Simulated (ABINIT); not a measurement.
## A GW chain in ABINIT: Si3NiP4 (I-42m)

Aim: the G0W0 gap of Si3NiP4 (I-42m) on LDA, step by step.

Calculated with ABINIT 10.8.3; LDA and many-body steps on it, plane waves.

Most raw output is cut from this account.

## 1. Set-up

It takes space group I-42m (No. 121, tetragonal). The conventional cell has a = 5.160 Å, b = 5.160 Å, c = 10.350 Å, α = 90.00°, β = 90.00°, γ = 90.00°. Nearest to Si lie 4 P at 2.24 Å. Nearest to Si lie 4 P at 2.28 Å. Nearest to Ni lie 4 P at 2.16 Å. Nearest to P lie 1 Ni at 2.16 Å and 3 Si at 2.24 to 2.28 Å. Farther neighbours are not listed.

The cell and positions come from the Crystallography Open Database and are kept as given unless a step says otherwise.

## 2. Ground state

This step: ABINIT 10.8.3; DFT, LDA, plane waves, norm-conserving pseudopotentials.

The ground-state density comes first.

Input file run.abi:

```
acell 3*1.0 Angstrom
rprim 
  -2.579900000000 2.579900000000 5.175000000000
  2.579900000000 -2.579900000000 5.175000000000
  2.579900000000 2.579900000000 -5.175000000000
ntypat 3
znucl 14 28 15
natom 8
typat 1 1 1 2 3 3 3 3
xred 
  0.500000000000 0.500000000000 0.000000000000
  0.250000000000 0.750000000000 0.500000000000
  0.750000000000 0.250000000000 0.500000000000
  0.000000000000 0.000000000000 0.000000000000
  0.638600000000 0.124200000000 0.000000000000
  0.875800000000 0.875800000000 0.514400000000
  0.124200000000 0.638600000000 0.000000000000
  0.361400000000 0.361400000000 0.485600000000
pp_dirpath "pseudos"
pseudos "Si.upf, Ni.upf, P.upf"
ecut 45
ngkpt 4 4 4
nshiftk 1
shiftk 0 0 0
kptopt 1
chksymbreak 0
nband 33
occopt 1
tolvrs 1e-08
nstep 60
prtwf 0
optforces 0
optstress 0
indata_prefix "in"
outdata_prefix "out"
tmpdata_prefix "tmp"
```

Started as:

```console
OMP_NUM_THREADS=1 mpirun -n 4 abinit run.abi > log
```

The job ended after 3.5 min (4 MPI ranks of Arm Neoverse V2, shared host; peak memory 0.76 GiB; 14 min of CPU time).

This step gave:

| Property | Result |
| --- | --- |
| total energy | -5669.7968 eV |
| gap | 0.3001 eV |
| k of the valence top | 0, 0, 0 |
| k of the conduction bottom | 0.5, 0.5, 0.5 |
| least direct gap | 0.5018 eV |

The gap is indirect, with the least direct gap 0.20 eV higher.

## 3. Bands along the symmetry lines

The cheap functional maps the bands first; the places of the edges decide which points the dearer methods must see.

run.abi: that of step 2 with these lines changed.

```diff
@@ -21,14 +21,54 @@
 ecut 45
-ngkpt 4 4 4
-nshiftk 1
-shiftk 0 0 0
-kptopt 1
-chksymbreak 0
-nband 33
-occopt 1
-tolvrs 1e-08
-nstep 60
+iscf -2
+irdden 1
+kptopt 0
+nkpt 40
+kpt 
+  0.00000000 0.00000000 0.00000000
+  0.00000000 0.00000000 0.12500000
+  0.00000000 0.00000000 0.25000000
+  0.00000000 0.00000000 0.37500000
+  0.00000000 0.00000000 0.50000000
+  0.06250000 0.06250000 0.43750000
+  0.12500000 0.12500000 0.37500000
+  0.18750000 0.18750000 0.31250000
+  0.25000000 0.25000000 0.25000000
+  0.18750000 0.31250000 0.18750000
+  0.12500000 0.37500000 0.12500000
+  0.06250000 0.43750000 0.06250000
+  0.00000000 0.50000000 0.00000000
+  0.00000000 0.37500000 0.00000000
+  0.00000000 0.25000000 0.00000000
+  0.00000000 0.12500000 0.00000000
+  0.00000000 0.00000000 0.00000000
+  0.12500000 0.12500000 -0.12500000
+  0.25000000 0.25000000 -0.25000000
+  0.37500000 0.37500000 -0.37500000
+  0.50000000 0.50000000 -0.50000000
+  0.45303335 0.54696665 -0.45303335
+  0.40606670 0.59393330 -0.40606670
+  0.35910004 0.64089996 -0.35910004
+  0.31213339 0.68786661 -0.31213339
+  -0.31213339 0.31213339 0.31213339
+  -0.23410004 0.23410004 0.23410004
+  -0.15606670 0.15606670 0.15606670
+  -0.07803335 0.07803335 0.07803335
+  0.00000000 0.00000000 0.00000000
+  -0.00000000 0.00000000 0.50000000
+  -0.03106669 0.03106669 0.50000000
+  -0.06213339 0.06213339 0.50000000
+  -0.09320008 0.09320008 0.50000000
+  -0.12426678 0.12426678 0.50000000
+  0.50000000 0.50000000 -0.12426678
+  0.50000000 0.50000000 -0.21820008
+  0.50000000 0.50000000 -0.31213339
+  0.50000000 0.50000000 -0.40606670
+  0.50000000 0.50000000 -0.50000000
+istwfk *1
+nband 32
+nbdbuf 2
+tolwfr 1e-08
+nstep 40
 prtwf 0
-optforces 0
-optstress 0
+prtvol 0
 indata_prefix "in"
```

It took 2.9 min on 4 MPI ranks; peak memory 0.71 GiB; 12 min of CPU time.

This step gave:

```
gap                        : 0.2996 eV
k of the valence top       : 0, 0, 0
k of the conduction bottom : 0.375, 0.375, -0.375
least direct gap           : 0.5018 eV
```

The gap is 0.300 eV, −0.001 eV from the run before at this level.

Electronic bands along the path, in eV, zero at the top of the highest filled band:

| point | band 22 | band 23 | band 24 | band 25 | band 26 | band 27 | band 28 | band 29 |
| --- | --- | --- | --- | --- | --- | --- | --- | --- |
| Γ | -1.64 | -0.41 | 0.00 | 0.00 | 0.50 | 0.69 | 2.15 | 2.15 |
| halfway | -1.60 | -1.37 | -1.05 | -0.11 | 0.79 | 2.02 | 2.23 | 2.53 |
| X | -1.54 | -0.74 | -0.39 | -0.31 | 0.68 | 1.35 | 1.56 | 2.57 |
| halfway | -1.54 | -1.05 | -0.43 | -0.35 | 0.93 | 1.36 | 1.97 | 2.58 |
| P | -1.53 | -1.39 | -0.42 | -0.42 | 1.27 | 1.27 | 2.46 | 2.79 |
| halfway | -1.66 | -1.07 | -0.84 | -0.80 | 1.63 | 1.73 | 2.21 | 2.42 |
| N | -1.64 | -1.48 | -1.28 | -0.71 | 1.73 | 1.95 | 2.07 | 3.02 |
| halfway | -1.78 | -0.97 | -0.91 | -0.34 | 1.28 | 1.51 | 1.88 | 1.91 |
| Γ | -1.64 | -0.41 | 0.00 | 0.00 | 0.50 | 0.69 | 2.15 | 2.15 |
| halfway | -1.93 | -1.05 | -0.73 | -0.73 | 0.31 | 1.06 | 1.44 | 1.56 |
| M | -2.23 | -1.02 | -1.02 | -0.93 | 0.30 | 0.39 | 0.39 | 0.62 |
| halfway | -1.98 | -1.27 | -1.04 | -0.97 | 0.36 | 1.00 | 1.01 | 1.06 |
| S | -1.73 | -1.49 | -0.83 | -0.77 | 0.51 | 1.90 | 2.03 | 2.24 |
| jump to S0 | -1.73 | -1.49 | -0.83 | -0.77 | 0.51 | 1.90 | 2.03 | 2.24 |
| halfway | -1.75 | -0.94 | -0.88 | -0.75 | 1.35 | 1.79 | 2.16 | 2.25 |
| Γ | -1.64 | -0.41 | 0.00 | 0.00 | 0.50 | 0.69 | 2.15 | 2.15 |
| jump to X | -1.54 | -0.74 | -0.39 | -0.31 | 0.68 | 1.35 | 1.56 | 2.57 |
| halfway | -1.60 | -0.90 | -0.42 | -0.35 | 0.73 | 1.63 | 1.66 | 2.53 |
| R | -1.70 | -1.15 | -0.64 | -0.47 | 0.95 | 1.84 | 2.30 | 2.43 |
| jump to G | -1.70 | -1.15 | -0.64 | -0.47 | 0.95 | 1.84 | 2.30 | 2.43 |
| halfway | -1.83 | -1.44 | -1.12 | -0.89 | 0.92 | 0.99 | 1.29 | 1.51 |
| M | -2.23 | -1.02 | -1.02 | -0.93 | 0.30 | 0.39 | 0.39 | 0.62 |

## 4. Empty states on the mesh, 4×4×4 mesh, 228 bands

The sums over transitions need many empty states on a uniform mesh; this step solves for them.

Input file run.abi:

```
acell 3*1.0 Angstrom
rprim 
  -2.579900000000 2.579900000000 5.175000000000
  2.579900000000 -2.579900000000 5.175000000000
  2.579900000000 2.579900000000 -5.175000000000
ntypat 3
znucl 14 28 15
natom 8
typat 1 1 1 2 3 3 3 3
xred 
  0.500000000000 0.500000000000 0.000000000000
  0.250000000000 0.750000000000 0.500000000000
  0.750000000000 0.250000000000 0.500000000000
  0.000000000000 0.000000000000 0.000000000000
  0.638600000000 0.124200000000 0.000000000000
  0.875800000000 0.875800000000 0.514400000000
  0.124200000000 0.638600000000 0.000000000000
  0.361400000000 0.361400000000 0.485600000000
pp_dirpath "pseudos"
pseudos "Si.upf, Ni.upf, P.upf"
ecut 45
ngkpt 4 4 4
nshiftk 1
shiftk 0 0 0
kptopt 1
chksymbreak 0
iscf -2
irdden 1
istwfk *1
nband 228
nbdbuf 20
tolwfr 1e-09
nstep 60
prtvol 0
indata_prefix "in"
outdata_prefix "out"
tmpdata_prefix "tmp"
```

It took 10 min on 4 MPI ranks; peak memory 1.1 GiB; 40 min of CPU time.

This step gave:

```yaml
gap: 0.3001 eV
k_of_the_valence_top: 0, 0, 0
k_of_the_conduction_bottom: 0.5, 0.5, 0.5
least_direct_gap: 0.5018 eV
k_points_computed: 13
lowest_point_of_the_top_converged_band_above_the_valence_top: 57.0593 eV
```

On this mesh the gap is 0.300 eV.

## 5. Screening, 4×4×4 mesh, 99 bands, screening to 98 eV

The RPA dielectric matrix is built and inverted for each q.

This step: RPA screening on LDA, plane waves, norm-conserving pseudopotentials.

run.abi: that of step 4 with these lines changed.

```diff
@@ -26,10 +26,11 @@
 chksymbreak 0
-iscf -2
-irdden 1
 istwfk *1
-nband 228
-nbdbuf 20
-tolwfr 1e-09
-nstep 60
-prtvol 0
+occopt 1
+irdwfk 1
+optdriver 3
+nband 99
+ecuteps 3.6
+inclvkb 2
+awtr 1
+symchi 1
 indata_prefix "in"
@@ -37 +38,2 @@
 tmpdata_prefix "tmp"
+gwmem 10
```

It took 30 min on 4 MPI ranks; peak memory 1.8 GiB; 2 h of CPU time.

This step gave:

```yaml
eps_infinity_with_local_fields_on_this_mesh_along_the_program_s_q_direction: 18.86
the_same_without_local_fields: 20.14
plasma_frequency: 22.37 eV
plane_waves_in_the_screening_matrix: 313
```

Local fields lower ε∞ by 6 %.

## 6. Self-energy, 4×4×4 mesh, 99 bands, screening to 98 eV

The self-energy is evaluated for the states that the input lists, and the levels follow from it, in one-shot runs by the linearised quasiparticle equation.

This step: G0W0 on LDA, plane waves, norm-conserving pseudopotentials.

run.abi: that of step 5 with these lines changed.

```diff
@@ -29,8 +29,17 @@
 irdwfk 1
-optdriver 3
+optdriver 4
 nband 99
+gwcalctyp 0
+ecutsigx 45
+symsigma 1
+nkptgw 2
+kptgw 
+  0.0000000000 0.0000000000 0.0000000000
+  0.5000000000 0.5000000000 0.5000000000
+bdgw 
+  24 27
+  23 28
 ecuteps 3.6
-inclvkb 2
-awtr 1
-symchi 1
+irdscr 1
+ppmodel 1
 indata_prefix "in"
@@ -38,2 +47,2 @@
 tmpdata_prefix "tmp"
-gwmem 10
+gwmem 00
```

It took 3.9 min on 4 MPI ranks; peak memory 10 GiB; 16 min of CPU time.

Numbers from this step:

| Item | Value |
| --- | --- |
| G0W0 gap on the points computed | 0.5180 eV |
| starting gap on the mesh | 0.3001 eV |
| k of the valence top | 0, 0, 0 |
| k of the conduction bottom | 0.5, 0.5, 0.5 |
| Z at the valence top | 0.744 |
| Z at the conduction bottom | 0.781 |
| least direct G0W0 gap on the computed points | 0.7480 eV |

The gap on the mesh goes from 0.30 eV to 0.52 eV, a correction of +0.22 eV.

Limits: finite bands, cutoff and mesh; no spin polarisation; d states lean on the start. v1 is the top filled band, c1 the lowest empty one. Levels before and after the correction, in eV, zero at the valence-band top of each column:

|  | conduction bottom | valence top |
| --- | --- | --- |
| Kohn-Sham | 0.30 | 0.00 |
| G0W0 | 0.52 | 0.00 |

|  | level | energy (eV) |
| --- | --- | --- |
| Kohn-Sham | Γ v2-v1 | 0.000 |
| Kohn-Sham | Γ c1 | 0.502 |
| Kohn-Sham | Γ c2 | 0.690 |
| Kohn-Sham | (0.5 0.5 0.5) v3-v2 | -1.019 |
| Kohn-Sham | (0.5 0.5 0.5) v1 | -0.933 |
| Kohn-Sham | (0.5 0.5 0.5) c1 | 0.300 |
| Kohn-Sham | (0.5 0.5 0.5) c2-c3 | 0.393 |
| G0W0 | Γ v2-v1 | 0.000 |
| G0W0 | Γ c1 | 0.748 |
| G0W0 | Γ c2 | 0.997 |
| G0W0 | (0.5 0.5 0.5) v3-v2 | -1.038 |
| G0W0 | (0.5 0.5 0.5) v1 | -0.760 |
| G0W0 | (0.5 0.5 0.5) c1 | 0.518 |
| G0W0 | (0.5 0.5 0.5) c2-c3 | 0.669 |

## 7. Where the time went

Times are wall times on 4 MPI ranks of Arm Neoverse V2, shared host, good to a factor of about two.

| step | time | share | memory (GiB) |
| --- | --- | --- | --- |
| ground state | 3.5 min | 7 % | 0.76 |
| bands along the symmetry lines | 2.9 min | 6 % | 0.71 |
| empty states on the mesh | 10 min | 20 % | 1.1 |
| screening | 30 min | 60 % | 1.8 |
| self-energy | 3.9 min | 8 % | 10 |

## 8. Outcome

```json
{"LDA gap": "0.30 eV, indirect", "G0W0 gap on the mesh": "0.52 eV", "GW settings": "4×4×4 mesh, 99 bands, screening to 98 eV, Godby-Needs plasmon pole", "known limits": "not at the basis limit; no spin polarisation; d states lean on the start"}
```

What this shows: G0W0 moves the gap on the mesh from 0.30 eV to 0.52 eV (+0.22 eV), with Z of 0.74 and 0.78 at the edges. Local fields lower the RPA ε∞ on this mesh from 20.14 to 18.86. Only 2 of the mesh's irreducible points were corrected, so a valley elsewhere could overtake. The dearest step here is «screening». Bands and cutoff are finite, so the gap is not at the basis limit. The miss can reach some tenths of an eV and take either sign; the mesh is an error of its own. In the G0W0 run levels were corrected at 2 k points alone, so a gap called «on the mesh» is the least over those, and an edge elsewhere would be missed. The runs have no spin polarisation. For a closed low-spin shell that is the natural state; where a d or f shell is open it is a constraint, and the gap is then not the crystal's own. With d states at the gap, one-shot GW leans hard on its start.

[Paths, hosts, dates, memory and timing lines, banners, echoed tables and standing remarks are left out of the program output.]

[Logs are printed without paths, hosts, clocks, repeated set-up lines and the standing remarks that a program may print on its own settings, such as how far it seeks lower states.]

[Runs of the session that timed out or met a known fault of the program may be left out.]

[Hosts, paths, dates, database ids (printed as entryN), source tags and the programs' standing remarks are cut or masked in the printed files.]

[G0W0 gaps are taken among the corrected bands and points alone; a level outside them can change the order at an edge.]

[Where the unnamed code stands beside ABINIT at settings called matched, ABINIT's density can come from a denser mesh and the files from another edition; pairs whose starting gaps differed by over 0.03 eV were left out, so agreement reads better than it is.]
